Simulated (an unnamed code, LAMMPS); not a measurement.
## Zn2+ BF4- in dimethoxyethane and tetrahydrofuran at 540 K (85 atoms): cheaper and dearer calculations compared

Aim: see how far forces, energy, pressure and gap of Zn2+ BF4- in dimethoxyethane and tetrahydrofuran at 540 K (85 atoms) move when the settings change, and what each change costs. A setting counts as converged where the r.m.s. difference of forces stays under 1 % of the r.m.s. force.

Method: Kohn-Sham DFT, PBE+D3(BJ), PAW (set soft_2), plane waves, in the unnamed code.

This is a report of a sequence of runs, with most program output left out.

### Step 1. Set-up

The cell holds 85 atoms: 20 C, 8 O, 46 H, 2 B, 8 F and 1 Zn. Its edges and angles: a = 10.202 Å, b = 10.202 Å, c = 10.202 Å, α = 90.0°, β = 90.0°, γ = 90.0°. 3 dimethoxyethane, 2 tetrahydrofuran, 1 Zn2+, 2 BF4- placed at random, at 1.02 g/cm³; overlaps pushed apart, then 10 ps at 590 K with stiff harmonic cages for PF6 and BF4 with UFF radii; divalent ions of Li, Roberts, Chakravorty and Merz (J. Chem. Theory Comput. 9, 2733 (2013)); MMFF94 bonds, angles, torsions, charges and radii (Halgren, J. Comput. Chem. 17, 490 (1996)) in harmonic and 12-6 forms; charges of ions scaled by 0.8. Snapshot after 30 ps at 540 K and fixed volume.

What the set-up can't give: The network of contacts between molecules at the start is that of the classical potential that made the cell, and needn't be the one that DFT or experiment would give. The density was typed from a rule of thumb and may lie off the real one at this temperature. Only the Γ point is sampled in the main run, in a cell whose shortest periodic width is 10 Å.

### Step 2. The classical run that made the cell

A classical potential supplies the starting structure, since it reaches far longer times than DFT.

This step: classical MD, stiff harmonic cages for PF6 and BF4 with UFF radii; divalent ions of Li, Roberts, Chakravorty and Merz (J. Chem. Theory Comput. 9, 2733 (2013)); MMFF94 bonds, angles, torsions, charges and radii (Halgren, J. Comput. Chem. 17, 490 (1996)) in harmonic and 12-6 forms; charges of ions scaled by 0.8 (LAMMPS 22 Jul 2025 - Update 4).

The input, in.lmp:

```
# Zn2+ BF4- in dimethoxyethane and tetrahydrofuran
units real
atom_style full
boundary p p p
bond_style harmonic
angle_style harmonic
dihedral_style opls
improper_style harmonic
special_bonds lj 0 0 0.5 coul 0 0 0.75
read_data data.lmp
neigh_modify delay 0 every 1 check yes one 4000
comm_modify cutoff 12.0
timestep 0.5
thermo_style custom step time temp pe press density
thermo_modify norm yes
# push overlapping molecules apart
pair_style soft 2.6
pair_coeff * * 0.0
variable a equal ramp(1,60)
fix ad all adapt 1 pair soft a * * v_a
velocity all create 590 8911 mom yes dist gaussian
fix lim all nve/limit 0.03
fix lan all langevin 590 590 50 8912 zero yes
thermo 1000
run 3000 post no
unfix ad
pair_style lj/cut/coul/long 9.0
pair_modify mix arithmetic tail yes
pair_coeff 1 1 0.0678 3.3680   # C
pair_coeff 2 2 0.0763 3.0430   # O
pair_coeff 3 3 0.0216 2.5400   # H
pair_coeff 4 4 0.1800 3.6375   # B
pair_coeff 5 5 0.0500 2.9970   # F
pair_coeff 6 6 0.0035 2.2736   # Zn
# [... 18 lines left out ...]
compute msd all msd com yes
thermo 7500
fix md all nvt temp 540 540 100
run 30000 post no
print "== T540: mean square displacement over the hold $(c_msd[4]:%.2f) A^2"
unfix md
uncompute msd
write_dump all custom T540.dump id type xs ys zs modify sort id
```

Run with:

```console
$ lmp -in in.lmp -log none -nocite
```

The input also reads data.lmp (atoms, bonds and types; not printed here).

### Step 3. Plane-wave single point

This run is the reference for what follows, at a cutoff of 420 eV.

The input, input.yaml:

```yaml
crystal:
  lattice:
    - [10.20225, 0.0, 0.0]
    - [0.0, 10.20225, 0.0]
    - [0.0, 0.0, 10.20225]
  atoms:
    - { symbol: C, position: [0.195, 0.63248, 0.95566] }
    - { symbol: O, position: [0.16474, 0.76461, 0.99561] }
    - { symbol: C, position: [0.03668, 0.76357, 0.0645] }
    - { symbol: C, position: [0.93854, 0.82416, 0.96402] }
    - { symbol: O, position: [0.99755, 0.9373, 0.90858] }
    - { symbol: C, position: [0.9026, 0.00944, 0.83737] }
    - { symbol: H, position: [0.18684, 0.55035, 0.03307] }
    - { symbol: H, position: [0.28655, 0.62938, 0.9071] }
[... 73 atom lines left out ...]
    - { symbol: F, position: [0.07751, 0.43965, 0.51352] }
    - { symbol: F, position: [0.20796, 0.25933, 0.49813] }
    - { symbol: F, position: [0.99353, 0.26961, 0.58669] }
    - { symbol: Zn, position: [0.20404, 0.92055, 0.90201] }
kpoints:
  mp_grid: { grid: [1, 1, 1] }
hamiltonian:
  xc: pbe
  dispersion: d3bj
scf:
  occupations: { method: fixed }
output:
  forces: true
  stress: true
  populations: true
  dos:
    method: { smearing: { sigma: 0.15 } }
    de: 0.1
    projected: { site_lists: { B: [B], C: [C], F: [F], H: [H], O: [O] } }
  eigenvalues: true
  bader: true
  write_density: true
  write_potential: true
  volumetric_format: npy
  elf: true
```

Run with:

```console
$ dft run input.yaml --threads 4 --pin off --max-ram 8192MiB --backend cpu --events-out ev --progress --plain --runs-dir out
```

It took 8.3 min on 4 threads of Arm Neoverse N1, shared host; peak memory 1.1 GiB; 33 min of CPU time.

The program notes that the exchange-correlation potential is rough where the density is thin.

The run gave:

```yaml
free_energy: -20391.5572 eV
free_energy_per_atom: -239.9007 eV/atom
scf_cycles: 10
pressure: 2.736 GPa
r_m_s_force_component: 1.226 eV/Å
longest_force: 5.686 eV/Å
fermi_energy: -1.216 eV
spacing_of_highest_filled_and_lowest_empty_level: 4.083 eV
spilling_of_the_projection: 0.01209
```

The r.m.s. force component of 1.2 eV/Å and the pressure of 2.7 GPa set the scale for the differences below.

### Step 4. Own harder PAW set (1050 eV)

The potentials are swapped, which tests an error that a higher cutoff doesn't remove. The valence count goes from 248 to 256 electrons, so the frozen core changes too. Besides, the cutoff goes from 420 to 1050 eV.

This step: Kohn-Sham DFT, PBE+D3(BJ), PAW (dft set), plane waves (unnamed code).

input.yaml, the sections that differ from step 3:

```yaml
hamiltonian:
  xc: pbe
  dispersion: d3bj
  pseudopotentials: { kind: paw, source: dft }
output:
  forces: true
  stress: true
  populations: true
  dos:
    method: { smearing: { sigma: 0.08 } }
    de: 0.1
    projected: { site_lists: { B: [B], C: [C], F: [F], H: [H], O: [O] } }
  eigenvalues: true
# crystal, kpoints, scf: as in step 3
```

Elapsed: 87 s, on 4 threads; peak memory 4 GiB; 5.7 min of CPU time.

Keys that differ from the reference: hamiltonian.pseudopotentials.kind = "paw" and hamiltonian.pseudopotentials.source = "dft".

Forces differ from the reference by 10 meV/Å r.m.s., 0.83 % of their size.

### Step 5. Functional LDA (no dispersion)

LDA has no gradient correction and tends to overbind. Besides, the dispersion term is dropped.

This step: Kohn-Sham DFT, LDA, PAW (set soft_2), plane waves (unnamed code).

input.yaml, the sections that differ from step 4:

```yaml
hamiltonian:
  xc: lda
output:
  forces: true
  stress: true
  populations: true
  dos:
    method: { smearing: { sigma: 0.15 } }
    de: 0.1
    projected: { site_lists: { B: [B], C: [C], F: [F], H: [H], O: [O] } }
  eigenvalues: true
# crystal, kpoints, scf: as in step 4
```

It took 16 s on 4 threads; peak memory 1 GiB; 58 s of CPU time.

Keys that differ from the reference: hamiltonian.dispersion removed and hamiltonian.xc = "lda".

Forces differ from the reference by 287 meV/Å r.m.s., 23 % of their size; the pressure by -1.9 GPa and the gap by -0.26 eV.

### Step 6. Functional HSE06+D3(BJ)

HSE06 mixes in a quarter of exact exchange at short range, which counters self-interaction, at a higher cost. Besides, the parameters of the dispersion term change with the functional.

This step: Kohn-Sham DFT, HSE06+D3(BJ), PAW (set soft_2), plane waves (unnamed code).

input.yaml, as its differences from that of step 5:

```diff
@@ -10,3 +10,4 @@
 hamiltonian:
-  xc: lda
+  xc: hse06
+  dispersion: d3bj
 scf:
```

Elapsed: 3 min, on 4 threads; peak memory 2.5 GiB.

The program notes that the exchange threshold is loose for the stress and the SCF threshold is loose for the stress.

Forces differ from the reference by 208 meV/Å r.m.s., 17 % of their size; the pressure by -2.0 GPa and the gap by +1.6 eV.

Read from the output:

* free energy: -20391.0712 eV
* free energy per atom: -239.8950 eV/atom
* SCF cycles: 17
* pressure: 0.7399 GPa
* r.m.s. force component: 1.262 eV/Å
* longest force: 6.338 eV/Å
* Fermi energy: -2.4 eV
* gap (highest filled to lowest empty level): 5.692 eV
* spilling of the projection: 0.01233

Length of the force by element and coordination:

```
element  coordination  atoms  mean length of the force (eV/Å)  spread  least  most
      B           all      2                             2.25   0.608   1.64  2.85
      C           all     20                             2.55    1.10  0.718  5.47
      F           all      8                             1.65   0.942  0.389  3.09
      F             1      7                             1.45   0.822  0.389  2.76
      F             2      1                             3.09       0   3.09  3.09
      H           all     46                             1.38   0.771  0.218  4.17
      O           all      8                             2.90    1.66  0.860  6.34
      O             2      4                             2.01   0.818  0.860  2.94
      O             3      4                             3.78    1.81   1.31  6.34
     Zn           all      1                             2.92       0   2.92  2.92
```

Löwdin charges by element and coordination (they lack the spilled electrons, 0.036 e an atom on average):

```
element  coordination  atoms  mean charge (e)  spread   least     most
      B           all      2            0.962  0.0063   0.955    0.968
      C           all     20           -0.144  0.0853  -0.267  -0.0303
      F           all      8           -0.414  0.0264  -0.462   -0.374
      F             1      7           -0.408  0.0209  -0.442   -0.374
      F             2      1           -0.462       0  -0.462   -0.462
      H           all     46            0.194  0.0261   0.128    0.243
      O           all      8           -0.400  0.0344  -0.450   -0.354
      O             2      4           -0.368  0.0093  -0.381   -0.354
      O             3      4           -0.432  0.0144  -0.450   -0.410
     Zn           all      1             1.61       0    1.61     1.61
```

States in the cell by windows of 1 eV, zero at the Fermi level; the larger projections on atomic orbitals stand beside the total:

```
from (eV)  to (eV)  total  C p   F p  H s  O p
      -10       -9    5.4  1.6   0.0  1.1  1.2
       -9       -8    9.8  3.2   1.1  1.2  2.4
       -8       -7   17.9  4.7   4.8  1.8  2.8
       -7       -6   25.8  9.7   3.7  3.8  4.3
       -6       -5   26.6  9.8   5.9  4.5  4.1
       -5       -4   18.9  6.5   5.7  3.3  2.2
       -4       -3   28.5  9.8  12.3  4.1  1.3
       -3       -2   21.5  6.0   5.3  4.2  5.0
       -2       -1   13.0  2.1   4.4  2.1  4.0
       -1        0    6.9  0.8   0.0  1.3  4.7
        0        1    1.1  0.1   0.0  0.2  0.7
        1        5    0.0  0.0   0.0  0.0  0.0
```

With fixed occupations the program's Fermi level is the highest filled level; weight inside the gap is the broadening of levels at its edges.

Between -26 and -10 eV lie 70 more states.

Not all projections were asked for or kept, so they needn't add up to the total.

The levels nearest the highest filled one (over half full), pooled over k-points and spins:

```
level less the highest filled one (eV)  occupation
                                 -1.54           2
                                 -1.29           2
                                -0.641           2
                                -0.350           2
                                -0.257           2
                                     0           2
                                  5.69           0
                                  6.05           0
                                  6.35           0
                                  6.45           0
                                  6.56           0
                                  6.80           0
```

### Step 7. Support functions medium

The cell is solved in localised support functions. Besides, the program derives a nominal cutoff of 631 eV for this run, against the reference's 420.

This step: Kohn-Sham DFT, PBE+D3(BJ), PAW (set soft_2), localised support functions (medium) (unnamed code).

input.yaml, the sections that differ from step 6:

```yaml
hamiltonian:
  xc: pbe
  dispersion: d3bj
scf:
  occupations: { method: fixed }
  eigensolver: { kind: { support_functions: { accuracy: medium } } }
  max_iter: 150
output:
  forces: true
  stress: true
  populations: true
  dos:
    method: { smearing: { sigma: 0.1 } }
    de: 0.1
    projected: { site_lists: { B: [B], C: [C], F: [F], H: [H], O: [O] } }
  eigenvalues: true
# crystal, kpoints: as in step 6
```

The job ended after 3.8 min (4 threads; peak memory 2.6 GiB).

The program notes that the band table was not solved further than the SCF left it and it switched symmetry off.

Keys that differ from the reference: support_functions.accuracy = "medium" and scf.max_iter = 150.

Forces differ from the reference by 5.6 meV/Å r.m.s., 0.46 % of their size, within a tolerance of 1 %; the energy by -4.4 meV/atom and the pressure by -0.025 GPa.

### Step 8. Cutoff 600 eV

The basis is enlarged, to see how much basis error the reference still holds. It goes from 420 to 600 eV.

This step: Kohn-Sham DFT, PBE+D3(BJ), PAW (set soft_2), plane waves (unnamed code).

input.yaml, the sections that differ from step 7:

```yaml
scf:
  occupations: { method: fixed }
output:
  forces: true
  stress: true
  populations: true
  dos:
    method: { smearing: { sigma: 0.15 } }
    de: 0.1
    projected: { site_lists: { B: [B], C: [C], F: [F], H: [H], O: [O] } }
  eigenvalues: true
basis:
  ecutwfc: "600 eV"
# crystal, kpoints, hamiltonian: as in step 7
```

The job ended after 27 s (4 threads; peak memory 1.7 GiB; 1.7 min of CPU time).

Forces differ from the reference by 5.1 meV/Å r.m.s., 0.42 % of their size, within a tolerance of 1 %; the energy by -3.4 meV/atom and the pressure by -0.020 GPa.

### Step 9. K-mesh 2×2×2

Large cells are often run on few k-points; this run checks whether the reference had enough.

input.yaml, the sections that differ from step 8:

```yaml
kpoints:
  mp_grid: { grid: [2, 2, 2] }
output:
  forces: true
  stress: true
  populations: true
  dos:
    method: { smearing: { sigma: 0.1 } }
    de: 0.1
    projected: { site_lists: { B: [B], C: [C], F: [F], H: [H], O: [O] } }
  eigenvalues: true
# crystal, hamiltonian, scf: as in step 8
# basis: removed
```

Run time: 1.8 min. Hardware: 4 threads; peak memory 4.8 GiB; 7.2 min of CPU time.

Forces differ from the reference by 2.9 meV/Å r.m.s., 0.23 % of their size, well within a tolerance of 1 %.

### Step 10. Another try, on a changed input

A doubtful change is made on purpose, to see how the program answers.

This step: Kohn-Sham DFT, PBE+D3(BJ), PAW (set soft_2), localised support functions (low), truncated density matrix (unnamed code).

input.yaml, the sections that differ from step 9:

```yaml
kpoints:
  mp_grid: { grid: [1, 1, 1] }
scf:
  occupations: { method: fixed }
  eigensolver:
    kind:
      support_functions: { accuracy: low, density_matrix: { truncated: {} } }
  max_iter: 60
output:
  forces: true
  eigenvalues: true
  populations: true
# crystal, hamiltonian: as in step 9
```

Elapsed: 0.04 s, on 4 threads; peak memory 0.032 GiB.

The run ended with an error.

The program's message: “Error: 2 input errors — fix all and re-run”

The fault in the input: levels asked of a truncated density matrix (support_functions.accuracy = "low" and support_functions.density_matrix.truncated = {}). The fix is to ask for no levels or populations, or keep the full density matrix.

### Step 11. Cost against change

Each row is set against the plane-wave reference (Kohn-Sham DFT, PBE+D3(BJ), PAW (set soft_2), plane waves; r.m.s. force component 1.23 eV/Å). Energies are set beside the reference only for runs with its functional, potentials and electron count. The program adds a Pulay correction for the finite basis to its stress, so pressure follows the cutoff otherwise than in a code without one. Times are for 4 threads of Arm Neoverse N1, shared host. The reference's time includes Bader charges, ELF and grids, which some other runs skip.

```
                           run  Δ force, r.m.s. (meV/Å)  share of r.m.s. force (%)  Δ energy (meV/atom)  Δ pressure (GPa)  Δ gap (eV)  cycles     time  host memory (GiB)
                     reference                        -                          -                    -                 -           -      10  8.3 min                1.1
  own harder PAW set (1050 eV)                     10.2                      0.831                    -            0.0072       0.003      16     87 s                4.0
functional LDA (no dispersion)                      287                       23.4                    -             -1.95      -0.255      11     16 s               1.00
       functional HSE06+D3(BJ)                      208                       16.9                    -             -2.00        1.61      17    3 min                2.5
      support functions medium                     5.63                      0.459                -4.37           -0.0248      4.0e-4      19  3.8 min                2.6
                 cutoff 600 eV                     5.09                      0.415                -3.43           -0.0204      7.0e-4      10     27 s                1.7
                  k-mesh 2×2×2                     2.87                      0.234               0.0221            0.0016      5.0e-4      10  1.8 min                4.8
```

(Continued in part 2 of 2.)

[Logs are printed without paths, hosts, clocks, repeated set-up lines and the standing remarks that a program may print on its own settings, such as how far it seeks lower states.]

[Hosts, paths, dates, database ids (printed as entryN), source tags and the programs' standing remarks are cut or masked in the printed files.]

[The MMFF94 radii named for the starting cell were scaled by 0.96; in molecules described by MMFF94, hydrogen bound to N, O or S took a small fixed 12-6 site in their place.]
